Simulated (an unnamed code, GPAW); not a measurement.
# SiS2 (model structure): second-harmonic generation and kin

How strongly does SiS2 (model structure) double the frequency of light? The cell was made here by substitution or stacking, whether or not such a phase is known. The cell is first relaxed with the unnamed code.

Calculated with GPAW 26.7.0; DFT, LDA, plane-wave PAW (GPAW data sets), scalar-relativistic, independent-particle second-harmonic generation.

## 1. The structure

The cell holds 3 atoms: 2 S and 1 Si. Cell: a = 3.402 Å, b = 3.402 Å, c = 29.282 Å, α = 90.0°, β = 90.0°, γ = 90.0°. All Ge replaced by Si in a single layer of GeS2. Vacuum lies along c. The height across the vacuum is the one that the program set for its solve, not the one typed.

## 2. Relaxation

Spectra hang on bond lengths, so the cell is first brought to its minimum.

This step: DFT, LDA, plane-wave PAW, default files, scalar-relativistic, relaxation (unnamed code).

File input.yaml:

```yaml
crystal:
  lattice:
    - [3.40175097, 0.0, 0.0]
    - [0.0, 3.40175097, 0.0]
    - [0.0, 0.0, 18.80997154]
  atoms:
    - { symbol: S, position: [0.0, 0.0, 0.57286028] }
    - { symbol: S, position: [0.5, 0.5, 0.42713972] }
    - { symbol: Si, position: [0.0, 0.5, 0.5] }
  periodic: [true, true, false]
kpoints:
  mp_grid: { grid: [7, 7, 1] }
scf:
  occupations: { method: fermi_dirac, width: 0.05 }
hamiltonian:
  xc: lda
output:
  forces: true
  stress: true
relax:
  f_tol: 0.02
  max_steps: 50
  cell: {}
```

The run is started by

```bash
dft run input.yaml --threads 1 --pin off --max-ram 4096MiB --backend cpu --events-out ev --progress --plain --runs-dir out
```

Numbers of over 12 decimals in the logs are rounded to 6 here.

Log:

```text
[...]
--- Relaxed structure (4 steps of the walk, 4 accepted, 1 SCFs on fresh bases) ---
  F+E_penalty+E_count = -2349.37615344 eV   max|allowed force component| = 1.527e-2 eV/Å   (the final SCF, on the basis selected at the relaxed cell)
  cell:  # Å, volume = 322.9574 Å³
    - [3.321026, 0, 0]
    - [0, 3.321026, 0.0]
    - [0, 0.0, 29.281999]
  atoms:
    - { symbol: S, position: [0, 0, 0.367166] }
    - { symbol: S, position: [0.5, 0.5, 0.275207] }
    - { symbol: Si, position: [0, 0.5, 0.321187] }
[key lines of the parts left out:]
SCF converged after 6 iterations
Free energy (F): -2349.376153 eV
Fermi energy:    -4.858008 eV
P = ½ c Tr σ = -0.0213 N/m
```

Elapsed: 13 s, on 1 thread of Arm Neoverse V2, shared host; peak memory 0.36 GiB.

With the open boundary the program solves in a cell lengthened to 29.3 Å along the normal; volumes below are of that cell.

Step by step:

```tsv
step	energy less that of the first step (eV)	largest force component (eV/Å)	volume (Å³)
1	0.0000	0.6641	338.85
2	-0.0590	0.2421	329.14
3	-0.0691	0.0077	321.46
4	-0.0693	0.0152	322.96
5*	-0.0690	0.0153	322.96
```

Relaxation steps marked * repeat the geometry before them on a plane-wave basis chosen anew for their cell, so energy and pressure can jump there.

Forces are held to the 8 operations that the run works with; a distortion that breaks them can't arise in this run.

```tsv
cell as run	before	after	change
a (Å)	3.402	3.321	-2.4 %
b (Å)	3.402	3.321	-2.4 %
```

The atoms that moved most (Å, along periodic axes as changes of fractional coordinates times the final cell, across vacuum about the mean position):

```tsv
atom	dx	dy	dz	length
S1	0.000	0.000	-0.024	0.024
S2	0.000	0.000	0.024	0.024
```

Final coordinates:

```xyz
3
Lattice="3.3210 0.0000 0.0000 0.0000 3.3210 0.0000 0.0000 0.0000 29.2820" Properties=species:S:1:pos:R:3
S     0.0000    0.0000   10.7514
S     1.6605    1.6605    8.0586
Si    0.0000    1.6605    9.4050
```

The relaxation ends with a largest force component of 0.015 eV/Å.

## 3. Ground state

First the ground state: is it a metal or has it a gap?

This step: DFT, LDA, plane-wave PAW (GPAW data sets), scalar-relativistic, ground state (GPAW 26.7.0).

The cell differs from the one that the last finished run ended in (c 29.282 → 18.810 Å).

File gs.py:

```python
from ase import Atoms
from ase.dft.bandgap import bandgap
from gpaw import GPAW, PW, FermiDirac

atoms = Atoms(['S', 'S', 'Si'],
              cell=[[3.321025982000, 0.000000000000, 0.000000000000],
                    [0.000000000000, 3.321025982000, 0.000000000000],
                    [0.000000000000, 0.000000000000, 18.809971540000]],
              scaled_positions=[[1.000000000000, 0.000000000000, 0.571577754700],
                                [0.500000000000, 0.500000000000, 0.428422245300],
                                [1.000000000000, 0.500000000000, 0.500000000000]],
              pbc=[True, True, False])
atoms.calc = GPAW(mode=PW(450), xc='LDA', kpts={'size': (7, 7, 1), 'gamma': True},
                  occupations=FermiDirac(0.05), maxiter=150, txt='gs.txt')
print('energy (eV)', atoms.get_potential_energy())
print('Fermi level (eV)', atoms.calc.get_fermi_level())
print('valence electrons', atoms.calc.get_number_of_electrons())
print('gap (eV)', bandgap(atoms.calc, output=None)[0])
print('direct gap (eV)', bandgap(atoms.calc, direct=True, output=None)[0])
atoms.calc.write('gs.gpw')
```

The run is started by

```bash
OMP_NUM_THREADS=1 python gs.py
```

Log:

```text
__  _  _
 | _ |_)|_||  |
 |__||  | ||/\| - 26.7.0

Versions:
  Python: 3.12.14
  ASE:    3.29.0
  Numpy:  2.5.5
  Scipy:  1.18.1
  Libxc:  7.0.0

Input parameters:
  mode=PW(ecut=450.000000),
  kpts=MonkhorstPack(size=(7, 7, 1), gamma=True),
  maxiter=150,
  occupations=Occupations(name='fermi-dirac', width=0.05, fixmagmom=False),
  xc=XC(name='LDA')

Diagonalizing LCAO Hamiltonian
Converting LCAO to pw mode
[...]
|         10 |         3.646 |     0.000 |
|         11 |         3.646 |     0.000 |

Gap: 1.556 eV
Transition (v -> c):
  (s=0, k=3, n=7, [0.00, 0.43, 0.00]) -> (s=0, k=0, n=8, [0.00, 0.00, 0.00])
Direct/indirect transitions are different
Direct gap: 2.107 eV
Transition at: (s=0, k=0, n=7, [0.00, 0.00, 0.00])
vacuum-level: 3.022  # V

--- standard output ---
energy (eV) -16.917081
Fermi level (eV) -1.836518
valence electrons 16.0
gap (eV) 1.555995
direct gap (eV) 2.107135
[key lines of the parts left out:]
Converged in 11 steps
Free energy:     -16.917081
dipole moment: (-17.824790, -10.631055, -0.000010)  # |e|*Ang
```

Numbers from this step:

- energy: -16.92 eV
- Fermi energy: -1.837 eV
- gap on the k-mesh: 1.556 eV
- direct gap on the mesh: 2.107 eV
- electrons: 16

There is a gap, 1.56 eV on this mesh (points off the mesh can give less).

## 4. Momentum matrix elements

First the matrix elements, on the mesh without point-group folding.

This step: DFT, LDA, plane-wave PAW (GPAW data sets), scalar-relativistic, bands at fixed density, momentum matrix elements (GPAW 26.7.0).

File nlo.py:

```python
from ase.dft.bandgap import bandgap
from gpaw import GPAW, FermiDirac
from gpaw.nlopt.matrixel import make_nlodata

calc = GPAW('gs.gpw').fixed_density(kpts={'size': (16, 16, 1), 'gamma': True}, nbands=27, convergence={'bands': 21},
                                    occupations=FermiDirac(0.001), symmetry={'point_group': False, 'time_reversal': True}, txt='nlo.txt')
print('gap (eV)', bandgap(calc, output=None)[0])
print('direct gap (eV)', bandgap(calc, direct=True, output=None)[0])
print('top band over the Fermi level (eV)', min(calc.get_eigenvalues(kpt=k)[20] for k in range(len(calc.get_ibz_k_points()))) - calc.get_fermi_level())
calc.write('nlo.gpw', mode='all')
make_nlodata('nlo.gpw', ni=0, nf=21).write('mml.npz')
```

The run is started by

```bash
OMP_NUM_THREADS=1 python nlo.py
```

Log:

```text
Diagonalizing LCAO Hamiltonian
Converting LCAO to pw mode
convergence criteria:
- Maximum integral of absolute [eigenst]ate change: 4e-08 eV^2 / valence electron
maximum number of iterations: 150

SCF iterations
|iter     |      energy | eigst |  dens |
|iter:   1||             | +2.27 |       |
|iter:   2||             | +1.30 |       |
|iter:   3||             | +0.18 |       |
[...]
|iter:  10||             | -6.40 |       |
|iter:  11||             | -6.98 |       |
|iter:  12||             | -7.55c|       |
SCF steps: 12
  __  _  _
 | _ |_)|_||  |
[...]
Versions:
  Python: 3.12.14
  ASE:    3.29.0
  Numpy:  2.5.5
  Scipy:  1.18.1
  Libxc:  7.0.0

Input parameters:
  mode=PW(ecut=450.000000),
  convergence={'bands': 21},
  gpts=array([18, 18, 96]),
  kpts=MonkhorstPack(size=(16, 16, 1), gamma=True),
  maxiter=150,
  nbands=27,
  occupations=Occupations(name='fermi-dirac', width=0.001, fixmagmom=False),
  parallel={},
  symmetry=Symmetry(point_group=False),
  xc=XC(name='LDA')

--- standard output ---
gap (eV) 1.521483
direct gap (eV) 2.107135
top band over the Fermi level (eV) 8.690121
Calculating momentum matrix elements for spin channel 0.
```

## 5. Second-harmonic generation

χ(2) couples two photons to one and vanishes in a crystal with a centre of inversion.

This step: DFT, LDA, plane-wave PAW (GPAW data sets), scalar-relativistic, independent-particle second-harmonic generation (GPAW 26.7.0).

File shg.py:

```python
import numpy as np
from gpaw.mpi import world
from gpaw.nlopt.basic import NLOData
from gpaw.nlopt.shg import get_shg

nlodata = NLOData.load('mml.npz', comm=world)
w = np.linspace(0.05, 6, 121)
for pol in ['xxz', 'zxx']:
    x = get_shg(nlodata, freqs=w, eta=0.1, pol=pol, eshift=0.5, gauge='lg', out_name=f'shg_{pol}.npy')
    np.savetxt(f'shg_{pol}.txt', np.c_[w, x[1].real * 1e12, x[1].imag * 1e12], fmt='%.5g', header='eV, Re and Im chi(2) in pm/V')
```

The run is started by

```bash
OMP_NUM_THREADS=1 python shg.py
```

Log:

```text

--- standard output ---
Calculating SHG spectrum (in 1 cores).
Calculation in the lg gauge for element xxz.

Calculating SHG spectrum (in 1 cores).
Calculation in the lg gauge for element zxx.
```

Read-outs, printed or worked out from the files:

- largest chi(2) component at low energy: 14.32 nm pm/V
- largest chi(2) at a resonance: 150.0 nm pm/V

The |χ(2)(−2ω;ω,ω)| by pump photon energy; values in nm pm/V:

```tsv
pump photon energy (eV)	xxz	zxx
0.2	5.09	14.4
0.4	5.26	14.6
0.6	5.54	15.0
0.8	5.99	15.6
1.0	6.63	16.5
1.2	7.55	17.7
1.4	9.12	19.3
1.6	10.2	19.8
1.8	12.5	22.1
2.0	17.1	30.5
2.2	27.5	40.1
2.4	29.7	41.6
2.6	58.9	54.8
2.8	79.0	68.3
3.0	80.8	67.1
3.2	56.7	93.0
3.4	66.3	118
3.6	40.1	108
3.8	26.7	145
4.0	13.3	141
4.2	30.8	143
4.4	47.4	123
4.6	32.1	69.9
4.8	69.7	53.5
5.0	82.7	60.3
5.2	97.8	48.3
5.4	75.9	53.5
5.6	102	53.8
5.8	99.4	19.1
6.0	64.8	23.3
```

## 6. Shift current

The shift current is the intrinsic part of the bulk photovoltaic effect.

This step: DFT, LDA, plane-wave PAW (GPAW data sets), scalar-relativistic, independent-particle shift current (GPAW 26.7.0).

File shift.py:

```python
import numpy as np
from ase.units import Ha
from gpaw.mpi import world
from gpaw.nlopt.basic import NLOData
from gpaw.nlopt.shift import get_shift

nlodata = NLOData.load('mml.npz', comm=world)
w = np.linspace(0.0, 8, 121)
for pol in ['xxz', 'zxx']:
    x = get_shift(nlodata, freqs=w, eta=0.05, pol=pol, eshift=0.5 / Ha, Etol=0.01, out_name=f'shift_{pol}.npy')
    np.savetxt(f'shift_{pol}.txt', np.c_[w, x[1].real * 1e6], fmt='%.5g', header='eV, sigma in uA/V^2')
```

The run is started by

```bash
OMP_NUM_THREADS=1 python shift.py
```

Log:

```text

--- standard output ---
Calculating shift current (in 1 cores).
Calculation for element xxz.

Calculating shift current (in 1 cores).
Calculation for element zxx.
```

This step gave:

- largest shift conductivity in size: 43.74 nm uA/V²

Table of shift-current conductivity by photon energy; values in nm uA/V²:

```tsv
photon energy (eV)	xxz	zxx
0.25	0.00128	0.00103
0.50	0.00259	0.00206
0.75	0.00395	0.00311
1.00	0.00539	0.00419
1.25	0.00694	0.00527
1.50	0.00867	0.00634
1.75	0.0106	0.00728
2.00	0.0130	0.00773
2.25	0.0160	0.00613
2.50	0.0241	-0.0159
2.75	0.0450	-0.215
3.00	0.139	-0.320
3.25	0.0863	-0.0619
3.50	-0.0939	-0.0222
3.75	-0.498	0.0364
4.00	-0.0782	0.0819
4.25	0.0360	0.103
4.50	0.914	0.391
4.75	1.52	0.404
5.00	-0.345	0.302
5.25	3.78	1.95
5.50	5.10	4.51
5.75	2.68	3.61
6.00	3.86	5.34
6.25	18.8	3.09
6.50	26.9	6.39
6.75	-16.5	2.13
7.00	2.07	4.75
7.25	12.2	2.58
7.50	10.8	3.39
7.75	9.63	2.16
8.00	16.3	19.6
```

## 7. Results

```yaml
largest_chi_2_component_at_low_energy_second_harmonic_generation_zxx_scissors_0p5_ev: 14.3 nm pm/V
largest_shift_conductivity_in_size_shift_current_scissors_0p5_ev: 43.7 nm uA/V²
```

What this shows: The largest component at low energy is 14.3 nm pm/V with a scissors shift of 0.5 eV; the highest resonance of the components run reaches 150 nm pm/V on the program's fine grid, a height that hangs on mesh and broadening. Heights and fine structure depend on the k-mesh and the broadening typed. These are independent-particle sums without local fields or excitons; the scissors shift is typed, and χ(2) falls as the gap grows. The scripts print values over the cell's volume; the tables give them times the cell height, 1.88 nm. Far below the gap xxz and zxx should agree (Kleinman symmetry); they don't here, so these values are doubtful.

[Machine, clock and banner lines and Python warnings are left out of the logs.]

[Logs are printed without paths, hosts, clocks, repeated set-up lines and the standing remarks that a program may print on its own settings, such as how far it seeks lower states.]

[Hosts, paths, dates, database ids (printed as entryN), source tags and the programs' standing remarks are cut or masked in the printed files.]
